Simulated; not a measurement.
# GaAs (F-43m): ε0 against volume, fitted and tested on a withheld row

System: GaAs (F-43m), 1 Ga and 1 As in the cell. From the study “GaAs (F-43m): zone-centre modes under pressure”.

Method: DFT r2SCAN, scalar-relativistic, plane waves, PAW; PAW set soft_1. Settings shared by all rows: cutoff 500 eV. The PAW files were made for PBE; the program adapts parts of them to the functional of the run, but their partial waves stay those of PBE, an approximation that was not tested in this session. Only the zone centre was solved, so an instability at another wavevector cannot show here.

Each row is one cell with its response, relaxed at fixed volume as far as symmetry leaves anything free; energies are extrapolated to zero smearing, and E0 is that at rest; shape and atoms are relaxed in each cell where symmetry leaves them free.

The table, with one value held back:

```tsv
volume (Å³/atom)	ε0
20.461	11.784
20.916	12.073
21.371	12.390
21.825	12.741
22.28	13.128
22.507	13.338
22.735	13.560
23.189	14.045
23.644	14.598
24.099	?
```

**Question.** Choose a law, fit it, and give the withheld ε0 (volume = 24.099 Å³/atom).

**Law.** No simple law fixes how ε0 follows the volume; over a few percent its logarithm is smooth, so a cubic in u = ln(V/22.507) is fitted. In symbols, ln ε0 = c0 + c1 u + c2 u² + c3 u³.

**Fit.** Least squares on 9 rows gives c0 = 2.59054, c1 = 1.60813, c2 = 4.09545 and c3 = 9.0449.

```tsv
volume (Å³/atom)	ln ε0	computed	fit	computed − fit
20.461	2.4667	11.784	11.7829	0.0011
20.916	2.4910	12.073	12.0745	-0.0015
21.371	2.5169	12.390	12.3911	-0.0011
21.825	2.5448	12.741	12.7390	0.0020
22.28	2.5747	13.128	13.1267	0.0013
22.507	2.5906	13.338	13.3370	0.0010
22.735	2.6071	13.560	13.5607	-0.0007
23.189	2.6423	14.045	14.0474	-0.0024
23.644	2.6809	14.598	14.5971	0.0009
```

At u = 0 the slope d ln ε0 / d ln V is 1.61, so ε0 rises as the cell expands.

**Prediction.** At volume = 24.099 Å³/atom, the fit gives ln ε0 = 2.7225, so the law predicts 15.2178. The computed value is 15.243, 0.0252 above the prediction (0.2 % of it). The row lies beyond the fitted rows, so this is an extrapolation.

Wall times in the study that this comes from, which may hold more runs than are used here (r2SCAN, GaAs, 2 atoms, cutoff 500 eV), all on 4 threads of AMD EPYC 9B45 (Zen 5), shared host:

| run | k-mesh | runs | wall time |
| --- | --- | --- | --- |
| cell relaxation | 8×8×8 | 1 | 2.2 s |
| cell relaxation | 16×16×16 | 1 | 5.5 s |
| DFPT phonons | 16×16×16 | 10 | 1.7 to 2 min each |
| SCF | 16×16×16 | 9 | 1.8 to 2.4 s each |

[Logs are printed without paths, hosts, clocks, repeated set-up lines and the standing remarks that a program may print on its own settings, such as how far it seeks lower states.]

[Hosts, paths, dates, database ids (printed as entryN), source tags and the programs' standing remarks are cut or masked in the printed files.]
